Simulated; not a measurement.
# V_F-V_Mg (+1) in a 72-atom cell of MgF2 (P4_2/mnm), part 2 of 2

Aim: the structure, spin and electronic states of V_F-V_Mg in MgF2 (P4_2/mnm) with charge +1. The model is a cell of 72 host atoms with 1 F and 1 Mg taken out.

Plane-wave PAW DFT, PBEsol; relaxation and single points of a defect supercell at fixed charge in a uniform background.

So far: Starting point; Relaxing the atoms, PBEsol.

**3. Single point**

Level of this step: plane-wave PAW DFT, PBEsol; single point of a charged defect supercell on the structure relaxed with PBEsol; PAW set soft_1.

Defect states can disperse in a cell of this size, so the energy is taken again at a 2×2×2 shifted mesh, on the relaxed structure. This run also reports how far each state near the gap is spread, and the spin density at the nuclei.

The sampling is now a 2×2×2 shifted mesh.

File qp1_M2.point/input.yaml:

```yaml
crystal:
  checkpoint: "../qp1_M2.relax_smeared.run"
  host: checkpoint
total_charge: 1
basis:
  ecutwfc: 420
  xc_grid: 2
hamiltonian:
  xc: pbesol
  pseudopotentials: { kind: paw, paw: { folder: soft_1 }, xc_functional: pbe }
kpoints:
  mp_grid: { grid: [2, 2, 2], shift: [0.5, 0.5, 0.5] }
magnetization:
  spin_polarized: true
  initial_magnetization: 2
  spin_locking: { lock_magnetization: hard }
scf:
  occupations: { method: fermi_dirac, width: 0.01 }
  max_iter: 100
output:
  forces: true
  eigenvalues: true
  charged_corrections:
    epsilon: [2.03, 2.03, 2.06]
    static_epsilon: [5.73, 5.73, 4.84]
    defect_position: [0.325866, 0.674134, 0.5]
  eigenstates: { localisation: true }
  populations: true
  efg: {}
checkpoint:
  read: "../qp1_M2.relax_smeared.run"
  write: "../qp1_M2.point.run"
  compress: false
  write_wavefunctions: false
  write_every: 100000
```

Run with:

```console
> dft run input.yaml --threads 8 --pin off --max-ram 15073MiB --backend cpu --events-out ev --progress --plain --runs-dir out
```

Numbers of over 12 decimals in the logs are rounded to 6 here.

The program printed:

```text
[...]
crystal.checkpoint: the structure is that of <dir>, a `relax` run, at its step 5: its result, under pbesol at a charge of 1 e; 70 atoms read, 0 with a starting moment; crystal.structure_sha256 for this input is
[...]
Crystal: 70 atoms, lattice volume = 791.292 Å³
Basis set: ecut = 420 eV, 15483 PW (Γ), exchange–correlation on 128×128×128 points (8 copies of the dense FFT grid, shifted against one another)
Bands: 350, of which v1, the nominal top of the filled ones, is band 279 counted from 1 (278 counted from 0)
Symmetry: 1 space group operations
[...]
k-points: 4 of 8 (time reversal used)
[...]
Stability of the state it starts from, as read at its close in the collinear treatment: not read negative (Ritz values of 1 − χ₀K, real part plus size of imaginary part, from 1.0 to 1.1, by its mixing steps under no symmetry); [...]
Starting moments: Σ|m| = 2 μB on 70 of 70 sites; this step starts from the density that it was given
[...]
iter 1 solved again at ethr=4.42e-7 eV; its pass at ethr=3.10e-3 eV (dr2=2.47e-3 eV) is discarded
[...]
SCF iter  18: F=-81709.569942 eV  HF=-81709.569942 eV  |F-HF|=3.57e-9  |Δ(HF+E_count)|=   2.68e-9  Δρ=8.50e-7 (↑2.83e-7 ↓8.50e-7)  dr2=6.78e-9  dr2_m=1.14e-9  M=2.000 μB ∫|m|=2.129 μB  ethr=7.90e-12  ⟨swp⟩=2.0  Hψ=4744  notcnv=0
SCF 1 converged in 18 iterations: F = -81709.569942 eV  dr2 = 6.78e-9
[...]
SCF converged after 18 iterations
[...]
Magnetization: 2.0000 μB (280.0000 up, 278.0000 down)
Absolute magnetization: 2.1295 μB (∫|ρ↑−ρ↓|, with the PAW one-centre terms)
[...]
Per-site moments (μB) at R_I (Å): [(-0.000172344, 0.816075), (-0.000173048, 0.824298), (0.00973255, 0.818780), [... 67 left out ...]
Free energy (F): -81709.569942 eV
[...]
Internal energy: -81709.564101 eV  (E = F + TS)
E sigma→0 (E₀):  -81709.567021 eV
Entropy (-TS):   -0.005842 eV (-0.083 meV/atom)
Fermi energy:    1.746179 (↑ 5.359167, ↓ 1.746174) eV
[...]
--- Forces (eV/Å), atoms counted from 1 ---
  atom   1  Mg     0.00993482    -0.00566978     0.00824669
  atom   2  Mg    -0.00264442     0.00212163     0.00241622
  [... 16 atoms left out ...]
  atom  19  Mg     0.00577424    -0.00601578    -0.00012990
  [... 6 atoms left out ...]
  atom  26  F      0.00200839    -0.01655240     0.00764254
  atom  27  F     -0.00202027     0.00059236    -0.00467016
  atom  28  F     -0.00538222     0.00316374    -0.00158075
  atom  29  Mg     0.00816560    -0.00513714    -0.00201900
  [... 1 atom left out ...]
  atom  31  F     -0.00186675     0.00368065     0.00748104
  atom  32  F     -0.00291440    -0.00247732     0.00481784
  atom  33  F      0.01571411    -0.00436032    -0.00693973
  [... 26 atoms left out ...]
  atom  60  Mg    -0.00341484    -0.00092489    -0.00283349
  [... 5 atoms left out ...]
  atom  66  Mg     0.00274635     0.00704979     0.00599986
  [... 4 atoms left out ...]
  max |Σ_I F_I| component: 2.44e-5 eV/Å
--- PAW observables at the nuclei: V_zz in 10²¹ V/m², potentials from the cell's mean, atoms counted from 1 ---
  [... 36 lines on atoms farther from the defect left out ...]
  atom  19  Mg V_zz =    -0.447765   η = 0.5800   by run symmetry: allowed
            electrostatic potential = -1100.099893 V   contact ρ = 7790.536880 e/Å³   contact ρ_s (e/Å³): all electrons -0.047315, valence -0.046416
  [... 12 lines on atoms farther from the defect left out ...]
  atom  26  F  V_zz =    +9.698571   η = 0.6584   by run symmetry: allowed
[...]
atom  27  F  V_zz =    +9.742755   η = 0.6504   by run symmetry: allowed
[...]
atom  28  F  V_zz =    +9.584026   η = 0.2901   by run symmetry: allowed
[...]
atom  29  Mg V_zz =    -0.451542   η = 0.5738   by run symmetry: allowed
[...]
atom  31  F  V_zz =    +9.770399   η = 0.6479   by run symmetry: allowed
[...]
atom  32  F  V_zz =    -3.703624   η = 0.5802   by run symmetry: allowed
[...]
atom  33  F  V_zz =    +9.656704   η = 0.6594   by run symmetry: allowed
[...]
atom  60  Mg V_zz =    +2.069078   η = 0.0258   by run symmetry: allowed
[...]
atom  66  Mg V_zz =    +2.070795   η = 0.0274   by run symmetry: allowed
[...]
F Makov-Payne    = n/a  (the rows are of the electrons' constant alone; dft place-levels tells what screens the charge)
[...]
--- Band table (eV; the first three rows and the last of 8) ---
[...]
[... further k-points left out ...]
--- Löwdin populations: 70 sites ---
  site symbol       q [e]    m [muB]
     0     Mg      8.3419    -0.0006
     1     Mg      8.3412    -0.0004
  [... 16 atoms left out ...]
    18     Mg      8.3356    -0.0022
  [... 6 atoms left out ...]
    25      F      7.5862     0.2615
    26      F      7.5862     0.2613
    27      F      7.5725     0.2684
    28     Mg      8.3356    -0.0022
  [... 1 atom left out ...]
    30      F      7.5857     0.2619
    31      F      7.7520     0.0303
    32      F      7.5868     0.2608
  [... 26 atoms left out ...]
    59     Mg      8.3236    -0.0004
  [... 5 atoms left out ...]
    65     Mg      8.3236    -0.0004
  [... 4 atoms left out ...]
  spilling = 0.004101 (of n_electrons = 558.000000)
```

It took 2.4 min on 8 threads of Arm Neoverse V2, shared host; peak memory 8.8 GiB.

Under PBEsol at a 2×2×2 shifted mesh the largest force component on this structure is 0.02 eV/Å.

From eigenstates.tsv, first k-point; energies on the run's zero. The participation number counts the atoms that a state is spread over, of 70; bands count from 0.

| spin | band | energy (eV) | occupation | participation | largest share on | share |
| --- | --- | --- | --- | --- | --- | --- |
| down | 272 | 1.563 | 1.00 | 21.3 | F27 | 0.10 |
| down | 273 | 1.587 | 1.00 | 10.2 | F28 | 0.26 |
| down | 274 | 1.591 | 1.00 | 15.0 | F26 | 0.14 |
| down | 275 | 1.625 | 1.00 | 12.4 | F27 | 0.15 |
| down | 276 | 1.658 | 1.00 | 15.9 | F31 | 0.12 |
| down | 277 | 1.730 | 0.84 | 12.7 | F28 | 0.14 |
| down | 278 | 1.766 | 0.12 | 8.5 | F31 | 0.18 |
| down | 279 | 1.838 | 0.00 | 10.8 | F28 | 0.23 |
| down | 280 | 9.078 | 0.00 | 31.0 | Mg60 | 0.09 |
| down | 281 | 9.984 | 0.00 | 37.8 | Mg60 | 0.08 |
| down | 282 | 10.610 | 0.00 | 56.3 | F44 | 0.03 |
| up | 274 | 1.401 | 1.00 | 25.9 | F50 | 0.07 |
| up | 275 | 1.426 | 1.00 | 27.1 | F68 | 0.07 |
| up | 276 | 1.438 | 1.00 | 25.7 | F12 | 0.09 |
| up | 277 | 1.466 | 1.00 | 27.3 | F56 | 0.08 |
| up | 278 | 1.517 | 1.00 | 22.9 | F68 | 0.10 |
| up | 279 | 1.648 | 1.00 | 39.7 | F38 | 0.04 |
| up | 280 | 9.067 | 0.00 | 31.2 | Mg60 | 0.09 |
| up | 281 | 9.971 | 0.00 | 37.8 | Mg60 | 0.08 |
| up | 282 | 10.594 | 0.00 | 56.3 | F44 | 0.03 |
| up | 283 | 10.650 | 0.00 | 57.3 | F16 | 0.03 |
| up | 284 | 11.171 | 0.00 | 48.3 | F6 | 0.03 |

Löwdin populations of the atoms near the centre, and their excess over far atoms of the same element, which can also hold differences between inequivalent host sites (the log counts sites from 0):

| atom | distance from the centre (Å) | electrons | excess |
| --- | --- | --- | --- |
| F31 | 2.32 | 7.586 | -0.181 |
| F27 | 2.33 | 7.586 | -0.180 |
| F26 | 2.34 | 7.586 | -0.180 |
| F33 | 2.34 | 7.587 | -0.179 |
| Mg66 | 2.93 | 8.324 | -0.018 |
| Mg60 | 2.93 | 8.324 | -0.018 |
| F28 | 2.99 | 7.573 | -0.194 |
| Mg19 | 3.20 | 8.336 | -0.006 |

The largest moments in the atoms' spheres: F28 0.24, F31 0.24, F26 0.24, F27 0.24, F33 0.24, F58 0.07 μB.

Isotropic hyperfine couplings from the contact spin densities (Fermi contact term with core polarisation, no dipolar part), the largest:

| atom | isotope | distance from the centre (Å) | contact spin density (e/Å³) | A (MHz) |
| --- | --- | --- | --- | --- |
| F33 | 19F | 2.34 | 0.0565 | 17.6 |
| F26 | 19F | 2.34 | 0.0564 | 17.6 |
| F31 | 19F | 2.32 | 0.0560 | 17.4 |
| F27 | 19F | 2.33 | 0.0559 | 17.4 |
| F28 | 19F | 2.99 | 0.0433 | 13.5 |
| F58 | 19F | 4.50 | 0.0244 | 7.6 |
| F18 | 19F | 4.51 | 0.0240 | 7.5 |
| F70 | 19F | 4.50 | 0.0237 | 7.4 |
| F6 | 19F | 4.51 | 0.0237 | 7.4 |
| F39 | 19F | 7.05 | 0.00482 | 1.5 |

From the caveats of place-levels on the PBEsol run of this state at a 2×2×2 shifted mesh, each cut to its opening words:

- charge +1 (2 μB): it parts from the run at its places by a charge that spreads by about 3.7 Å along one vector (1.6 Å or more is wide), by its potential at epsilon [2.03, 2.03, [...]
- charge +1 (2 μB): a band-filling correction moves a carrier to the host's band edge, which changes its energy by -0.066 eV
- charge +1 (2 μB): its displacements don't fall off away from the defect: farther atoms stand 0.038 Å off the host's places

**4. What came out**

```yaml
charge: +1
total_moment: 2.00 μB, locked in the input
energy_gained_in_the_first_finished_relaxation_of_this_state_as_set_up: 1.38 eV, from the randomly displaced start
largest_displacement_from_the_ideal_sites: 0.20 Å
atoms_nearest_to_the_centre: F 2.32, F 2.33, F 2.34, F 2.34, Mg 2.93, Mg 2.93, F 2.99 Å
states_at_the_filling_edge: filled in part
largest_moment_in_an_atom_s_sphere: 0.24 μB on F28; 4 others come within a tenth of that
```

At charge +1 the cell relaxes by 1.38 eV from its start (a figure that depends in part on that start) in its first finished relaxation; after the last one (PBEsol) atoms stand up to 0.20 Å from the ideal sites. place-levels (PBEsol) holds charge +1 at 2 μB (lowest) and 0 μB (0.10 eV over the lowest), and puts (+1/0) at 0.00 eV (with band filling) above the valence top, with a gap of 6.89 eV. The energy fell by 1.383 eV from the randomly displaced start; against the sites as typed, F27 ends farthest off, by 0.20 Å, once the mean shift is taken out. Against a neutral run at the same places, place-levels reads the difference in charge as wide (3.71 Å where it is widest against the cell, wide from 1.59 Å); the carrier so read can be that of either run. Under PBEsol at a 2×2×2 shifted mesh, some levels at the filling edge are filled in part, under a smearing of 0.01 eV. Under PBEsol at a 2×2×2 shifted mesh, the place-levels run that reads this state adds a band-filling term of -0.07 eV, which it does where it finds carriers beyond a band edge of the host. Under PBEsol the spin or a carrier reads as spread out; as far as it is, those hyperfine couplings shrink as the cell grows and aren't those of a centre alone. Fixed occupations did not converge here, and a width of 0.01 eV did. Keep in mind: PBEsol makes the gap too small and tends to spread out bound carriers.

[Logs are printed without paths, hosts, clocks, repeated set-up lines and the standing remarks that a program may print on its own settings, such as how far it seeks lower states.]

[Hosts, paths, dates, database ids (printed as entryN), source tags and the programs' standing remarks are cut or masked in the printed files.]

[A defect's name tells the site on which it was built; relaxed atoms can leave that site.]

[For some hosts the program warned that the k-mesh of the response run may be too coarse for force constants and the static dielectric constant; such warnings are not shown here.]
